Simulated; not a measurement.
# Ca_i (8-fold void) (−1) in a 54-atom cell of CaO (Fm-3m), part 2 of 2

Aim: the structure, spin and electronic states of Ca_i (8-fold void) in CaO (Fm-3m) with charge −1. The model is a cell of 54 host atoms with 1 Ca put in.

Plane-wave PAW DFT, r2SCAN; relaxation and single points of a defect supercell at fixed charge in a uniform background.

So far: The starting structure; Relaxing the atoms, r2SCAN.

### Step 3. Levels and charges at this geometry

Level of this step: plane-wave PAW DFT, r2SCAN; single point of a charged defect supercell on the structure relaxed with r2SCAN; PAW set soft_1.

Defect states can disperse in a cell of this size, so the energy is taken again at a 2×2×2 shifted mesh, on the relaxed structure. This run also reports how far each state near the gap is spread, and the spin density at the nuclei.

The sampling is now a 2×2×2 shifted mesh.

File qm1_M1.point/input.yaml:

```yaml
crystal:
  checkpoint: "../qm1_M1.relax.run"
  host: checkpoint
total_charge: -1
basis:
  ecutwfc: 500
  xc_grid: 2
hamiltonian:
  xc: r2scan
  pseudopotentials: { kind: paw, paw: { folder: soft_1 } }
kpoints:
  mp_grid: { grid: [2, 2, 2], shift: [0.5, 0.5, 0.5] }
magnetization:
  spin_polarized: true
  initial_magnetization: 1
  spin_locking: { lock_magnetization: hard }
scf:
  occupations: { method: fermi_dirac, width: 0.01 }
  max_iter: 80
output:
  forces: true
  eigenvalues: true
  charged_corrections:
    epsilon: 3.85
    static_epsilon: 16.67
    defect_position: [0.083333, 0.75, 0.75]
  eigenstates: { localisation: true }
  populations: true
  efg: {}
checkpoint:
  read: "../qm1_M1.relax.run"
  write: "../qm1_M1.point.run"
  compress: false
  write_wavefunctions: false
  write_every: 100000
```

The run is started by

```console
$ dft run input.yaml --threads 8 --pin off --max-ram 15073MiB --backend cpu --events-out ev --progress --plain --runs-dir out
```

Numbers of over 12 decimals in the logs are rounded to 6 here.

What it wrote:

```text
[...]
crystal.checkpoint: the structure is that of <dir>, a `relax` run, at its step 9: its result, under r2scan at a charge of -1 e; 55 atoms read, 0 with a starting moment; crystal.structure_sha256 for this input is
[...]
Crystal: 55 atoms, lattice volume = 744.345 Å³
Basis set: ecut = 500 eV, 18883 PW (Γ), exchange–correlation on 150×150×150 points (8 copies of the dense FFT grid, shifted against one another)
Bands: 277, of which v1, the nominal top of the filled ones, is band 222 counted from 1 (221 counted from 0)
Symmetry: 1 space group operations
[...]
k-points: 4 of 8 (time reversal used)
[...]
Stability of the state it starts from, as read at its close in the collinear treatment: not read, because the mixer in use, unlike msr1, does not test its closes by its own steps (another_mixer); its run was given moments
Starting moments: Σ|m| = 1 μB on 55 of 55 sites; this step starts from the density that it was given
[...]
SCF iter  11: F=-66441.722085 eV  HF=-66441.722085 eV  |F-HF|=3.36e-9  |Δ(HF+E_count)|=   1.95e-8  Δρ=7.34e-7 (↑7.34e-7 ↓7.27e-7)  dr2=8.04e-9  dr2_τ=2.94e-10  dr2_m=1.45e-10  M=1.000 μB ∫|m|=1.031 μB  ethr=1.01e-11  ⟨swp⟩=3.1  Hψ=5793  notcnv=0
SCF 1 converged in 11 iterations: F = -66441.722085 eV  dr2 = 8.04e-9
[...]
this state was not tested for a lower state beside it, because the mixer in use, unlike msr1, does not test its closes by its own steps (another_mixer; see scf.mixing.algorithm and scf.lower_state_search)
SCF converged after 11 iterations
Magnetization: 1.0000 μB (222.0000 up, 221.0000 down)
Absolute magnetization: 1.0346 μB (∫|ρ↑−ρ↓|, with the PAW one-centre terms)
[...]
Per-site moments (μB) at R_I (Å): [(0.00981811, 0.983411), (0.00163012, 0.975852), (0.00765833, 0.965558), [... 52 left out ...]
Free energy (F): -66441.722085 eV
[...]
Internal energy: -66441.720924 eV  (E = F + TS)
E sigma→0 (E₀):  -66441.721504 eV
Entropy (-TS):   -0.001161 eV (-0.021 meV/atom)
Fermi energy:    12.376377 (↑ 12.500999, ↓ 12.217063) eV
[...]
--- Forces (eV/Å), atoms counted from 1 ---
  atom   1  Ca    -0.01905459     0.08846817     0.08641108
  atom   2  O      0.01078088    -0.03428884    -0.03235897
  [... 2 atoms left out ...]
  atom   5  Ca     0.02102613    -0.03730727     0.02953571
  [... 6 atoms left out ...]
  atom  12  O      0.03005684    -0.02626523     0.05189509
  atom  13  Ca     0.02377746     0.03176123    -0.03360668
  [... 2 atoms left out ...]
  atom  16  O      0.03290456     0.03670812    -0.03725116
  atom  17  Ca    -0.14399656    -0.11128537    -0.10621744
  atom  18  O     -0.06392971    -0.11020353    -0.11702238
  [... 10 atoms left out ...]
  atom  29  Ca     0.00089085     0.06453781    -0.08816229
  [... 5 atoms left out ...]
  atom  35  Ca    -0.08408606     0.00454725     0.00516657
  [... 18 atoms left out ...]
  atom  54  O      0.00923411     0.05013812     0.06138390
  atom  55  Ca     0.13543542     0.11190045     0.10156961
  max |Σ_I F_I| component: 2.60e-2 eV/Å
--- PAW observables at the nuclei: V_zz in 10²¹ V/m², potentials from the cell's mean, atoms counted from 1 ---
  [... 8 lines on atoms farther from the defect left out ...]
  atom   5  Ca V_zz =    +5.043018   η = 0.0877   by run symmetry: allowed
            electrostatic potential = -2216.692957 V   contact ρ = 41613.687675 e/Å³   contact ρ_s (e/Å³): all electrons -0.054488, valence -0.004690
  [... 12 lines on atoms farther from the defect left out ...]
  atom  12  O  V_zz =    -1.466014   η = 0.3147   by run symmetry: allowed
[...]
atom  13  Ca V_zz =    +5.016271   η = 0.0891   by run symmetry: allowed
[...]
atom  16  O  V_zz =    -1.484266   η = 0.3020   by run symmetry: allowed
[...]
atom  17  Ca V_zz =    +5.077238   η = 0.0883   by run symmetry: allowed
[...]
atom  18  O  V_zz =    -1.358887   η = 0.2543   by run symmetry: allowed
[...]
atom  29  Ca V_zz =    -0.333086   η = 0.6437   by run symmetry: allowed
[...]
atom  35  Ca V_zz =    +5.148676   η = 0.0724   by run symmetry: allowed
[...]
atom  54  O  V_zz =    -1.419951   η = 0.3590   by run symmetry: allowed
[...]
atom  55  Ca V_zz =    -0.576520   η = 0.7053   by run symmetry: allowed
[...]
--- Charged-cell corrections in eV (Makov–Payne, q = -1.000 e, ε = 3.850 of the electrons, 16.670 with the ions) ---
[...]
E_corr1          = +0.595995  (monopole, q²α_M/2εL)
  F Makov-Payne    = n/a  (the rows are of the electrons' constant alone; dft place-levels tells what screens the charge)
[...]
--- Band table (eV; the first three rows and the last of 8) ---
[...]
[... further k-points left out ...]
--- Löwdin populations: 55 sites ---
  site symbol       q [e]    m [muB]
     0     Ca      8.3347     0.0011
     1      O      7.3665     0.0004
  [... 2 atoms left out ...]
     4     Ca      8.3032     0.0017
  [... 6 atoms left out ...]
    11      O      7.3507     0.0013
    12     Ca      8.3035     0.0017
  [... 2 atoms left out ...]
    15      O      7.3507     0.0013
    16     Ca      8.3006     0.0021
    17      O      7.3503     0.0002
  [... 10 atoms left out ...]
    28     Ca      8.3352     0.0015
  [... 5 atoms left out ...]
    34     Ca      8.3023     0.0018
  [... 18 atoms left out ...]
    53      O      7.3510     0.0008
    54     Ca      8.2281     0.0036
  spilling = 0.025048 (of n_electrons = 443.000000)
```

Run time: 4.3 min. Hardware: 8 threads of Arm Neoverse N1, shared host; peak memory 8.9 GiB; 30 min of CPU time.

Under r2SCAN at a 2×2×2 shifted mesh the largest force component on this structure is 0.20 eV/Å, so it isn't at rest in these settings.

From eigenstates.tsv, first k-point; energies on the run's zero. The participation number counts the atoms that a state is spread over, of 55; bands count from 0.

```tsv
spin	band	energy (eV)	occupation	participation	largest share on	share
down	215	7.368	1.00	15.0	O38	0.18
down	216	7.376	1.00	14.6	O22	0.15
down	217	7.482	1.00	15.8	O46	0.16
down	218	7.603	1.00	19.5	O46	0.12
down	219	7.605	1.00	18.5	O46	0.12
down	220	12.182	0.97	33.4	Ca55	0.08
down	221	12.252	0.03	37.2	Ca55	0.07
down	222	12.509	0.00	43.2	Ca17	0.04
down	223	12.729	0.00	36.5	Ca35	0.07
down	224	12.745	0.00	37.0	Ca13	0.06
down	225	13.051	0.00	39.0	Ca17	0.06
up	217	7.479	1.00	15.7	O46	0.16
up	218	7.601	1.00	19.3	O46	0.12
up	219	7.603	1.00	18.3	O46	0.13
up	220	12.046	1.00	27.1	Ca55	0.11
up	221	12.170	1.00	33.4	Ca55	0.08
up	222	12.461	0.98	43.1	Ca17	0.05
up	223	12.671	0.00	36.1	Ca35	0.07
up	224	12.697	0.00	36.4	Ca13	0.06
up	225	13.016	0.00	38.8	Ca17	0.06
up	226	13.275	0.00	40.1	Ca17	0.06
up	227	13.320	0.00	39.7	Ca17	0.06
```

Valence electrons by atom (Löwdin), nearest atoms first, with the excess over far atoms of the same element, which can also hold differences between inequivalent host sites (the log counts sites from 0):

```tsv
atom	distance from the centre (Å)	electrons	excess
Ca55	0.02	8.228	-0.104
O18	2.17	7.350	-0.015
O54	2.17	7.351	-0.015
O12	2.17	7.351	-0.015
O16	2.17	7.351	-0.015
Ca13	2.43	8.303	-0.029
Ca17	2.44	8.301	-0.032
Ca5	2.44	8.303	-0.029
```

The largest moments in the atoms' spheres: Ca55 0.07, Ca17 0.03, Ca35 0.03, Ca5 0.03, Ca13 0.03, Ca53 0.01 μB.

Isotropic hyperfine couplings from the contact spin densities (Fermi contact term with core polarisation, no dipolar part), the largest:

```tsv
atom	isotope	distance from the centre (Å)	contact spin density (e/Å³)	A (MHz)
Ca55	43Ca	0.02	-0.0686	3.1
Ca17	43Ca	2.44	-0.0644	2.9
Ca35	43Ca	2.44	-0.0594	2.7
Ca5	43Ca	2.44	-0.0545	2.4
Ca13	43Ca	2.43	-0.0543	2.4
Ca29	43Ca	3.96	-0.0283	1.3
Ca33	43Ca	3.96	-0.0283	1.3
Ca15	43Ca	5.22	-0.0271	1.2
Ca1	43Ca	3.97	-0.0268	1.2
Ca11	43Ca	5.22	-0.0267	1.2
```

From the caveats of place-levels on the r2SCAN run of this state at a 2×2×2 shifted mesh, each cut to its opening words:

- charge −1 (1 μB): it parts from the run at its places by a charge that spreads by about 2.4 Å along one vector (1.4 Å or more is wide), by its potential at epsilon 3.85, taken [...]
- charge −1 (1 μB): a band-filling correction moves a carrier to the host's band edge, which changes its energy by -0.337 eV
- charge −1 (1 μB): its alignment with the host at atomic sites is doubtful: the mean over the far sites moves by -0.0852 eV from their farther parts to their nearer, more than [...]
- charge −1 (1 μB): the host's ions (past the first shell or, of a walk that freed a part, those that it held) aren't shown at rest: they stand up to 0.055 Å off their sites, 1.21 [...]
- charge −1 (1 μB): its moments are held at its close (magnetization.spin_locking), by a field of 0.142 eV a Bohr magneton, and its energy and levels are of the state that this [...]
- charge −1 (1 μB): flagged: stability check not made

### Step 4. Summary of results

| Quantity | Value |
| --- | --- |
| charge | −1 |
| total moment | 1.00 μB, locked in the input |
| energy gained in the first finished relaxation of this state as set up | 5.35 eV, from the start as set up |
| largest displacement from the places given at the start | 0.37 Å |
| neighbours of Ca55 | O 2.16, O 2.16, O 2.17, O 2.18, Ca 2.42, Ca 2.43, Ca 2.44, Ca 2.44 Å |
| states at the filling edge | highest filled above lowest empty |

At charge −1 the cell relaxes by 5.35 eV from its start (a figure that depends in part on that start) in its first finished relaxation; after the last one (r2SCAN) atoms stand up to 0.37 Å from the places given at the start. place-levels (r2SCAN) holds charge −1 at 1 μB, and puts (0/−1) at 4.22 eV (with band filling) above the valence top, with a gap of 4.20 eV. The energy fell by 5.345 eV from the randomly displaced start; against the sites as typed, Ca35 ends farthest off, by 0.37 Å, once the mean shift is taken out. Against a neutral run at the same places, place-levels reads the difference in charge as wide (2.36 Å where it is widest against the cell, wide from 1.44 Å); the carrier so read can be that of either run. Under r2SCAN at a 2×2×2 shifted mesh, the highest filled level lies above the lowest empty one, over k-points or spin channels, under a smearing of 0.01 eV. Under r2SCAN at a 2×2×2 shifted mesh, the place-levels run that reads this state adds a band-filling term of -0.34 eV, which it does where it finds carriers beyond a band edge of the host. Under r2SCAN the spin or a carrier reads as spread out; as far as it is, those hyperfine couplings shrink as the cell grows and aren't those of a centre alone. What this leaves open: r2SCAN makes the gap too small and tends to spread out bound carriers; force components of up to 0.20 eV/Å remain in a run at the final settings.

[Logs are printed without paths, hosts, clocks, repeated set-up lines and the standing remarks that a program may print on its own settings, such as how far it seeks lower states.]

[Hosts, paths, dates, database ids (printed as entryN), source tags and the programs' standing remarks are cut or masked in the printed files.]

[A defect's name tells the site on which it was built; relaxed atoms can leave that site.]

[For some hosts the program warned that the k-mesh of the response run may be too coarse for force constants and the static dielectric constant; such warnings are not shown here.]
